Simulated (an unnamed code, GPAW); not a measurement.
# CdF2 (model structure): second-harmonic generation and kin

How strongly does CdF2 (model structure) double the frequency of light? The cell was made here by substitution or stacking, whether or not such a phase is known. The cell is first relaxed with the unnamed code.

Method: DFT, PBE, plane-wave PAW (GPAW data sets), scalar-relativistic, independent-particle second-harmonic generation, in GPAW 26.7.0.

Report form: the programs' logs are mostly left out.

## Step 1: The structure

The cell holds 3 atoms: 1 Cd and 2 F. Its edges and angles: a = 3.128 Å, b = 3.128 Å, c = 28.211 Å, α = 90.0°, β = 90.0°, γ = 90.0°. All Cl replaced by F in a single layer of CdCl2. Vacuum lies along c. The height across the vacuum is the one that the program set for its solve, not the one typed.

## Step 2: Relaxation

Spectra hang on bond lengths, so the cell is first brought to its minimum.

This step: DFT, PBE, plane-wave PAW, default files, scalar-relativistic, relaxation (unnamed code).

The input, input.yaml:

```yaml
crystal:
  lattice:
    - [3.12810118, 0.0, 0.0]
    - [0.0, 3.12810118, 0.0]
    - [0.0, 0.0, 18.87485745]
  atoms:
    - { symbol: Cd, position: [0.0, 0.0, 0.5] }
    - { symbol: F, position: [0.5, 0.0, 0.44157016] }
    - { symbol: F, position: [0.0, 0.5, 0.55842984] }
  periodic: [true, true, false]
kpoints:
  mp_grid: { grid: [7, 7, 1] }
scf:
  occupations: { method: fermi_dirac, width: 0.05 }
hamiltonian:
  xc: pbe
output:
  forces: true
  stress: true
relax:
  f_tol: 0.02
  max_steps: 50
  cell: {}
```

Run with:

```sh
> dft run input.yaml --threads 1 --pin off --max-ram 4096MiB --backend cpu --events-out ev --progress --plain --runs-dir out
```

It took 72 s on 1 thread of Arm Neoverse V2, shared host; peak memory 0.47 GiB.

With the open boundary the program solves in a cell lengthened to 28.2 Å along the normal; volumes below are of that cell.

Step by step:

```tsv
step	energy less that of the first step (eV)	largest force component (eV/Å)	volume (Å³)
1	0.0000	4.5251	276.05
2	-1.4026	1.2588	303.74
3	-1.6333	0.3303	326.29
4	-1.6527	0.0777	342.06
5	-1.6558	0.0499	339.14
6	-1.6564	0.0001	338.69
7*	-1.8131	0.0069	338.69
8	-1.8888	0.0023	359.68
9	-1.9148	0.0601	391.03
10	-1.9150	0.0193	391.43
11	-1.9149	0.0002	391.59
12*	-1.9861	0.0001	391.59
13	-1.9943	0.0237	413.59
14	-1.9924	0.0004	417.28
15*	-2.0088	0.0003	417.28
16	-2.0078	0.0014	420.75
17*	-2.0093	0.0014	420.75
```

Relaxation steps marked * repeat the geometry before them on a plane-wave basis chosen anew for their cell, so energy and pressure can jump there.

The run keeps the 8 symmetry operations that it works with, so distortions that break them were not tested.

```tsv
cell as run	before	after	change
a (Å)	3.128	3.862	+23.5 %
b (Å)	3.128	3.862	+23.5 %
```

The atoms that moved most (Å, along periodic axes as changes of fractional coordinates times the final cell, across vacuum about the mean position):

```tsv
atom	dx	dy	dz	length
F3	0.000	0.000	-0.166	0.166
F2	0.000	0.000	0.166	0.166
```

Final coordinates:

```
Cd F
1.0
     3.86189    0.00000    0.00000
     0.00000    3.86189    0.00000
     0.00000    0.00000   28.21142
Cd F
1 2
Direct
  0.00000 0.00000 0.33453
  0.50000 0.00000 0.30133
  0.00000 0.50000 0.36772
```

The relaxation ends with a largest force component of 0.0014 eV/Å.

## Step 3: Ground state

The self-consistent density comes first; it also tells whether there is a gap, which decides the occupations and the need for a Drude term.

This step: DFT, PBE, plane-wave PAW (GPAW data sets), scalar-relativistic, ground state (GPAW 26.7.0).

The cell differs from the one that the last finished run ended in (c 28.211 → 18.875 Å).

The input, gs.py:

```python
from ase import Atoms
from ase.dft.bandgap import bandgap
from gpaw import GPAW, PW, FermiDirac

atoms = Atoms(['Cd', 'F', 'F'],
              cell=[[3.861886697500, 0.000000000000, 0.000000000000],
                    [0.000000000000, 3.861886697500, 0.000000000000],
                    [0.000000000000, 0.000000000000, 18.874857450000]],
              scaled_positions=[[1.000000000000, 1.000000000000, 0.500000000000],
                                [0.500000000000, 0.000000000000, 0.450388016400],
                                [0.000000000000, 0.500000000000, 0.549611983600]],
              pbc=[True, True, False])
atoms.calc = GPAW(mode=PW(500), xc='PBE', kpts={'size': (6, 6, 1), 'gamma': True},
                  occupations=FermiDirac(0.05), maxiter=150, txt='gs.txt')
print('energy (eV)', atoms.get_potential_energy())
print('Fermi level (eV)', atoms.calc.get_fermi_level())
print('valence electrons', atoms.calc.get_number_of_electrons())
print('gap (eV)', bandgap(atoms.calc, output=None)[0])
print('direct gap (eV)', bandgap(atoms.calc, direct=True, output=None)[0])
atoms.calc.write('gs.gpw')
```

Run with:

```sh
> OMP_NUM_THREADS=1 python gs.py
```

This step gave:

| Item | Value |
| --- | --- |
| energy | -10.14 eV |
| Fermi energy | -5.721 eV |
| gap on the k-mesh | 3.783 eV |
| direct gap on the mesh | 3.922 eV |
| electrons | 26 |

There is a gap, 3.78 eV on this mesh (points off the mesh can give less).

## Step 4: Momentum matrix elements

First the matrix elements, on the mesh without point-group folding.

This step: DFT, PBE, plane-wave PAW (GPAW data sets), scalar-relativistic, bands at fixed density, momentum matrix elements (GPAW 26.7.0).

The input, nlo.py:

```python
from ase.dft.bandgap import bandgap
from gpaw import GPAW, FermiDirac
from gpaw.nlopt.matrixel import make_nlodata

calc = GPAW('gs.gpw').fixed_density(kpts={'size': (13, 13, 1), 'gamma': True}, nbands=35, convergence={'bands': 29},
                                    occupations=FermiDirac(0.001), symmetry={'point_group': False, 'time_reversal': True}, txt='nlo.txt')
print('gap (eV)', bandgap(calc, output=None)[0])
print('direct gap (eV)', bandgap(calc, direct=True, output=None)[0])
print('top band over the Fermi level (eV)', min(calc.get_eigenvalues(kpt=k)[28] for k in range(len(calc.get_ibz_k_points()))) - calc.get_fermi_level())
calc.write('nlo.gpw', mode='all')
make_nlodata('nlo.gpw', ni=1, nf=29).write('mml.npz')
```

Run with:

```sh
> OMP_NUM_THREADS=1 python nlo.py
```

## Step 5: Second-harmonic generation

The second-order response, which needs sums over three bands.

This step: DFT, PBE, plane-wave PAW (GPAW data sets), scalar-relativistic, independent-particle second-harmonic generation (GPAW 26.7.0).

The input, shg.py:

```python
import numpy as np
from gpaw.mpi import world
from gpaw.nlopt.basic import NLOData
from gpaw.nlopt.shg import get_shg

nlodata = NLOData.load('mml.npz', comm=world)
w = np.linspace(0.05, 6, 121)
for pol in ['xxz', 'zxx']:
    x = get_shg(nlodata, freqs=w, eta=0.05, pol=pol, eshift=0, gauge='lg', out_name=f'shg_{pol}.npy')
    np.savetxt(f'shg_{pol}.txt', np.c_[w, x[1].real * 1e12, x[1].imag * 1e12], fmt='%.5g', header='eV, Re and Im chi(2) in pm/V')
```

Run with:

```sh
> OMP_NUM_THREADS=1 python shg.py
```

Numbers from this step:

| Property | Result |
| --- | --- |
| largest chi(2) component at low energy | 1.617 nm pm/V |
| largest chi(2) at a resonance | 22.50 nm pm/V |

The |χ(2)(−2ω;ω,ω)| by pump photon energy; values in nm pm/V:

```tsv
pump photon energy (eV)	xxz	zxx
0.2	1.63	0.619
0.4	1.66	0.642
0.6	1.73	0.681
0.8	1.82	0.743
1.0	1.96	0.832
1.2	2.16	0.962
1.4	2.45	1.15
1.6	2.89	1.44
1.8	3.65	1.84
2.0	6.10	6.39
2.2	4.97	5.84
2.4	6.16	7.18
2.6	11.9	4.76
2.8	10.7	1.88
3.0	10.1	3.50
3.2	11.6	6.82
3.4	15.8	6.35
3.6	18.2	3.14
3.8	7.37	3.14
4.0	1.70	2.41
4.2	3.91	12.2
4.4	4.81	9.85
4.6	8.76	14.0
4.8	8.06	10.1
5.0	11.8	16.5
5.2	3.33	6.78
5.4	4.22	10.0
5.6	2.72	4.50
5.8	6.19	3.02
6.0	3.20	3.66
```

## Step 6: Summary of results

| Property | Result |
| --- | --- |
| largest chi(2) component at low energy (second-harmonic generation, xxz) | 1.62 nm pm/V |

What this shows: The largest component at low energy is 1.62 nm pm/V; the highest resonance of the components run reaches 23 nm pm/V on the program's fine grid, a height that hangs on mesh and broadening. Heights and fine structure depend on the k-mesh and the broadening typed. These are independent-particle sums without local fields or excitons, and a gap that is too small makes χ(2) too large. The scripts print values over the cell's volume; the tables give them times the cell height, 1.89 nm. Far below the gap xxz and zxx should agree (Kleinman symmetry); they don't here, so these values are doubtful. Besides steps told in other documents, this task had 1 run with a known fault of program or setting; those not told in a step above aren't shown.

[Machine, clock and banner lines and Python warnings are left out of the logs.]

[Logs are printed without paths, hosts, clocks, repeated set-up lines and the standing remarks that a program may print on its own settings, such as how far it seeks lower states.]

[Hosts, paths, dates, database ids (printed as entryN), source tags and the programs' standing remarks are cut or masked in the printed files.]
